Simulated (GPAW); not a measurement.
# Cost against accuracy in the optics of BaTiO3

How far do the settings move the optical read-outs of BaTiO3?

Method: DFT, LDA, plane-wave PAW (GPAW data sets), scalar-relativistic, RPA, optical limit, in GPAW 26.7.0.

This is a report of a sequence of runs, with most program output left out.

### 1. Set-up

The structure is cubic, space group Pm-3m (No. 221). The conventional cell has a = 4.006 Å, b = 4.006 Å, c = 4.006 Å, α = 90.00°, β = 90.00°, γ = 90.00°. Ba has 12 O at 2.83 Å nearest. Nearest to Ti lie 6 O at 2.00 Å. Nearest to O lie 2 Ti at 2.00 Å and 4 Ba at 2.83 Å. Farther neighbours and most contacts between anions are not listed.

As a file:

```cif
data_structure
_symmetry_space_group_name_H-M 'Pm-3m'
_symmetry_Int_Tables_number 221
_cell_length_a 4.0060
_cell_length_b 4.0060
_cell_length_c 4.0060
_cell_angle_alpha 90.000
_cell_angle_beta 90.000
_cell_angle_gamma 90.000
_cell_volume 64.29
loop_
_atom_site_label
_atom_site_type_symbol
_atom_site_symmetry_multiplicity
_atom_site_Wyckoff_symbol
_atom_site_fract_x
_atom_site_fract_y
_atom_site_fract_z
_atom_site_occupancy
Ba1 Ba 1 b 0.50000 0.50000 0.50000 1
Ti1 Ti 1 a 0.00000 0.00000 0.00000 1
O1 O 3 d 0.00000 0.00000 0.50000 1
```

### 2. Bands for the response

At the fixed density, many empty bands are solved on the mesh of the response, since the spectrum sums over them.

This step: DFT, LDA, plane-wave PAW (GPAW data sets), scalar-relativistic, bands at fixed density (GPAW 26.7.0).

nscf.py

```python
from ase.dft.bandgap import bandgap
from gpaw import GPAW, FermiDirac

calc = GPAW('gs.gpw').fixed_density(kpts={'size': (8, 8, 8), 'gamma': True}, nbands=74, convergence={'bands': 68},
                                    occupations=FermiDirac(0.001), txt='nscf.txt')
print('gap (eV)', bandgap(calc, output=None)[0])
print('direct gap (eV)', bandgap(calc, direct=True, output=None)[0])
print('top band over the Fermi level (eV)', min(calc.get_eigenvalues(kpt=k)[67] for k in range(len(calc.get_ibz_k_points()))) - calc.get_fermi_level())
calc.write('full.gpw', mode='all')
```

On the command line:

```console
OMP_NUM_THREADS=1 python nscf.py
```

Elapsed: 2.4 min, on 1 thread of Arm Neoverse V1, shared host; peak memory 0.25 GiB.

Read-outs, printed or worked out from the files:

- gap on the k-mesh: 1.692 eV
- direct gap on the mesh: 1.825 eV

### 3. Dielectric function, RPA

Transitions between filled and empty bands, summed over the zone, give the optical response, so mesh, band count and broadening shape it.

The induced potential is part of this response.

This step: DFT, LDA, plane-wave PAW (GPAW data sets), scalar-relativistic, RPA, optical limit (GPAW 26.7.0).

df.py

```python
from gpaw.response.df import DielectricFunction

df = DielectricFunction('full.gpw', frequencies={'type': 'nonlinear', 'domega0': 0.03, 'omega2': 8},
                        ecut=50,
                        eta=0.15,
                        nbands=68,
                        txt='df.txt')
for direction in ['x']:
    df.get_dielectric_function(xc='RPA', direction=direction, filename=f'df_{direction}.csv')
```

On the command line:

```console
OMP_NUM_THREADS=1 python df.py
```

It took 20 s on 1 thread; peak memory 0.36 GiB.

Numbers from this step:

- electronic dielectric constant ε∞, mean over x, y and z (by symmetry where fewer were run): 6.321
- main peak of Im epsilon, first axis: 3.957 eV

Values under the direct gap are tails of Lorentzian lines. The Im ε, E ∥ x by photon energy; read off at these points:

```
photon energy (eV)  Im ε, E ∥ x
             0.000            0
             0.250       0.0197
             0.500       0.0410
             0.750       0.0659
             1.000       0.0981
             1.250        0.146
             1.500        0.234
             1.750        0.498
             2.000        0.890
             2.250         1.33
             2.500         2.24
             2.750         2.81
             3.000         3.70
             3.250         5.13
             3.302         5.24
             3.500         4.49
             3.750         6.27
             3.936         7.32
             4.000         7.29
             4.250         6.90
             4.500         5.39
             4.750         4.01
             5.000         3.77
             5.250         3.06
             5.500         2.76
             5.750         2.82
             6.000         3.17
             6.250         3.10
             6.500         3.34
             6.750         4.14
             7.000         4.50
             7.250         4.96
             7.500         4.37
             7.750         3.95
             8.000         3.86
             8.250         4.60
             8.500         4.42
             8.750         4.54
             9.000         4.85
             9.250         3.92
             9.500         3.71
             9.750         3.94
            10.000         3.75
            10.250         3.45
            10.500         3.71
            10.750         2.78
            11.000         2.55
            11.250         2.68
            11.500         2.26
            11.750         2.24
            12.000         1.75
            12.250         1.49
            12.500         1.30
            12.750         1.09
            13.000        0.951
            13.250        0.878
            13.500        0.813
            13.750        0.896
```

The most distinct maxima of the Im ε, E ∥ x lie at 3.94, 7.27 and 9.02 eV, the highest at 3.94 eV. 

### 4. Scissors of 0.4 eV

A scissors shift moves all empty bands up rigidly, as a cheap stand-in for the quasiparticle correction.

Changes to df.py since step 3:

```diff
@@ -6,2 +6,3 @@
                         nbands=68,
+                        eshift=0.4,
                         txt='df.txt')
```

On the command line:

```console
OMP_NUM_THREADS=1 python df.py
```

Run time: 20 s. Hardware: 1 thread; peak memory 0.36 GiB.

This step gave:

| Property | Result |
| --- | --- |
| electronic dielectric constant ε∞, mean over x, y and z (by symmetry where fewer were run) | 5.954 |
| main peak of Im epsilon, first axis | 4.358 eV |

The runs together. The Im ε by photon energy; read off at these points:

```
photon energy (eV)  base run  scissors of 0.4 eV
              0.00         0                   0
              0.50    0.0410              0.0290
              1.00    0.0981              0.0654
              1.50     0.234               0.126
              2.00     0.890               0.310
              2.50      2.24               0.974
              3.00      3.70                2.56
              3.30      5.24                3.25
              3.50      4.49                4.09
              3.94      7.32                4.53
              4.00      7.29                4.82
              4.38      6.13                7.33
              4.50      5.39                7.19
              5.00      3.77                4.80
              5.50      2.76                3.63
              6.00      3.17                2.64
              6.50      3.34                3.09
              7.00      4.50                3.52
              7.27      4.97                4.44
              7.50      4.37                4.69
              7.67      3.97                4.98
              8.00      3.86                4.07
              8.50      4.42                4.12
              9.00      4.85                4.39
              9.50      3.71                4.60
             10.00      3.75                3.82
             10.50      3.71                3.54
             11.00      2.55                3.24
             11.50      2.26                2.61
             12.00      1.75                2.29
             12.50      1.30                1.65
             13.00     0.951                1.23
             13.50     0.813               0.904
```

ε∞ goes from 6.32 to 5.95 and the main peak goes from 3.96 to 4.36 eV, at about the same cost with the bands' step included (this step alone took 20 s, against 20 s).

### 5. Scissors of 0.8 eV

Changes to df.py since step 4:

```diff
@@ -6,3 +6,3 @@
                         nbands=68,
-                        eshift=0.4,
+                        eshift=0.8,
                         txt='df.txt')
```

On the command line:

```console
OMP_NUM_THREADS=1 python df.py
```

It took 20 s on 1 thread; peak memory 0.36 GiB.

Read-outs, printed or worked out from the files:

```
electronic dielectric constant ε∞, mean over x, y and z (by symmetry where fewer were run) : 5.644
main peak of Im epsilon, first axis                                                        : 4.760 eV
```

The runs together. Im ε against photon energy; read off at these points:

```
photon energy (eV)  base run  scissors of 0.8 eV
              0.00         0                   0
              0.50    0.0410              0.0216
              1.00    0.0981              0.0472
              1.50     0.234              0.0837
              2.00     0.890               0.152
              2.50      2.24               0.430
              3.00      3.70                1.22
              3.30      5.24                2.25
              3.50      4.49                2.75
              3.94      7.32                4.35
              4.00      7.29                4.83
              4.50      5.39                5.76
              4.75      4.01                7.35
              5.00      3.77                7.07
              5.50      2.76                4.24
              6.00      3.17                3.28
              6.50      3.34                2.67
              7.00      4.50                3.08
              7.27      4.97                3.32
              7.50      4.37                3.90
              8.00      3.86                4.91
              8.09      4.07                4.96
              8.50      4.42                3.96
              9.00      4.85                4.48
              9.50      3.71                4.44
             10.00      3.75                4.11
             10.50      3.71                3.92
             11.00      2.55                3.42
             11.50      2.26                2.90
             12.00      1.75                2.67
             12.50      1.30                2.31
             13.00     0.951                1.55
             13.50     0.813                1.14
```

ε∞ goes from 6.32 to 5.64 and the main peak goes from 3.96 to 4.76 eV, at about the same cost with the bands' step included (this step alone took 20 s, against 20 s).

### 6. Scissors of 1.2 eV

Changes to df.py since step 5:

```diff
@@ -6,3 +6,3 @@
                         nbands=68,
-                        eshift=0.8,
+                        eshift=1.2,
                         txt='df.txt')
```

On the command line:

```console
OMP_NUM_THREADS=1 python df.py
```

Elapsed: 20 s, on 1 thread; peak memory 0.36 GiB.

Read-outs, printed or worked out from the files:

| Property | Result |
| --- | --- |
| electronic dielectric constant ε∞, mean over x, y and z (by symmetry where fewer were run) | 5.380 |
| main peak of Im epsilon, first axis | 5.162 eV |

The runs together. Im ε against photon energy; read off at these points:

```
photon energy (eV)  base run  scissors of 1.2 eV
             0.000         0                   0
             0.250    0.0197             0.00821
             0.500    0.0410              0.0167
             0.750    0.0659              0.0258
             1.000    0.0981              0.0357
             1.250     0.146              0.0472
             1.500     0.234              0.0607
             1.750     0.498              0.0776
             2.000     0.890              0.0996
             2.250      1.33               0.131
             2.500      2.24               0.180
             2.750      2.81               0.284
             3.000      3.70               0.613
             3.250      5.13               0.931
             3.302      5.24               0.986
             3.500      4.49                1.46
             3.750      6.27                2.44
             3.936      7.32                2.80
             4.000      7.29                2.91
             4.250      6.90                3.89
             4.500      5.39                5.23
             4.750      4.01                4.57
             5.000      3.77                6.73
             5.173      3.39                7.35
             5.250      3.06                7.25
             5.500      2.76                6.64
             5.750      2.82                5.11
             6.000      3.17                3.96
             6.250      3.10                3.72
             6.500      3.34                2.91
             6.750      4.14                2.71
             7.000      4.50                3.00
             7.250      4.96                3.13
             7.500      4.37                3.15
             7.750      3.95                3.43
             8.000      3.86                4.31
             8.250      4.60                4.59
             8.454      4.41                4.97
             8.500      4.42                4.93
             8.750      4.54                4.20
             9.000      4.85                3.94
             9.250      3.92                3.96
             9.500      3.71                4.62
             9.750      3.94                4.42
            10.000      3.75                4.63
            10.250      3.45                4.79
            10.500      3.71                3.78
            10.750      2.78                3.78
            11.000      2.55                3.94
            11.250      2.68                3.65
            11.500      2.26                3.61
            11.750      2.24                3.49
            12.000      1.75                2.68
            12.250      1.49                2.58
            12.500      1.30                2.64
            12.750      1.09                2.25
            13.000     0.951                2.15
            13.250     0.878                1.70
            13.500     0.813                1.45
            13.750     0.896                1.27
```

ε∞ goes from 6.32 to 5.38 and the main peak goes from 3.96 to 5.16 eV, at about the same cost with the bands' step included (this step alone took 20 s, against 20 s).

### 7. Scissors of 1.6 eV

Changes to df.py since step 6:

```diff
@@ -6,3 +6,3 @@
                         nbands=68,
-                        eshift=1.2,
+                        eshift=1.6,
                         txt='df.txt')
```

On the command line:

```console
OMP_NUM_THREADS=1 python df.py
```

Wall time 20 s (1 thread); peak memory 0.36 GiB.

Read-outs, printed or worked out from the files:

```
electronic dielectric constant ε∞, mean over x, y and z (by symmetry where fewer were run) : 5.151
main peak of Im epsilon, first axis                                                        : 5.565 eV
```

[end of part 1 of 2]

[Machine, clock and banner lines and Python warnings are left out of the logs.]

[Logs are printed without paths, hosts, clocks, repeated set-up lines and the standing remarks that a program may print on its own settings, such as how far it seeks lower states.]

[Hosts, paths, dates, database ids (printed as entryN), source tags and the programs' standing remarks are cut or masked in the printed files.]
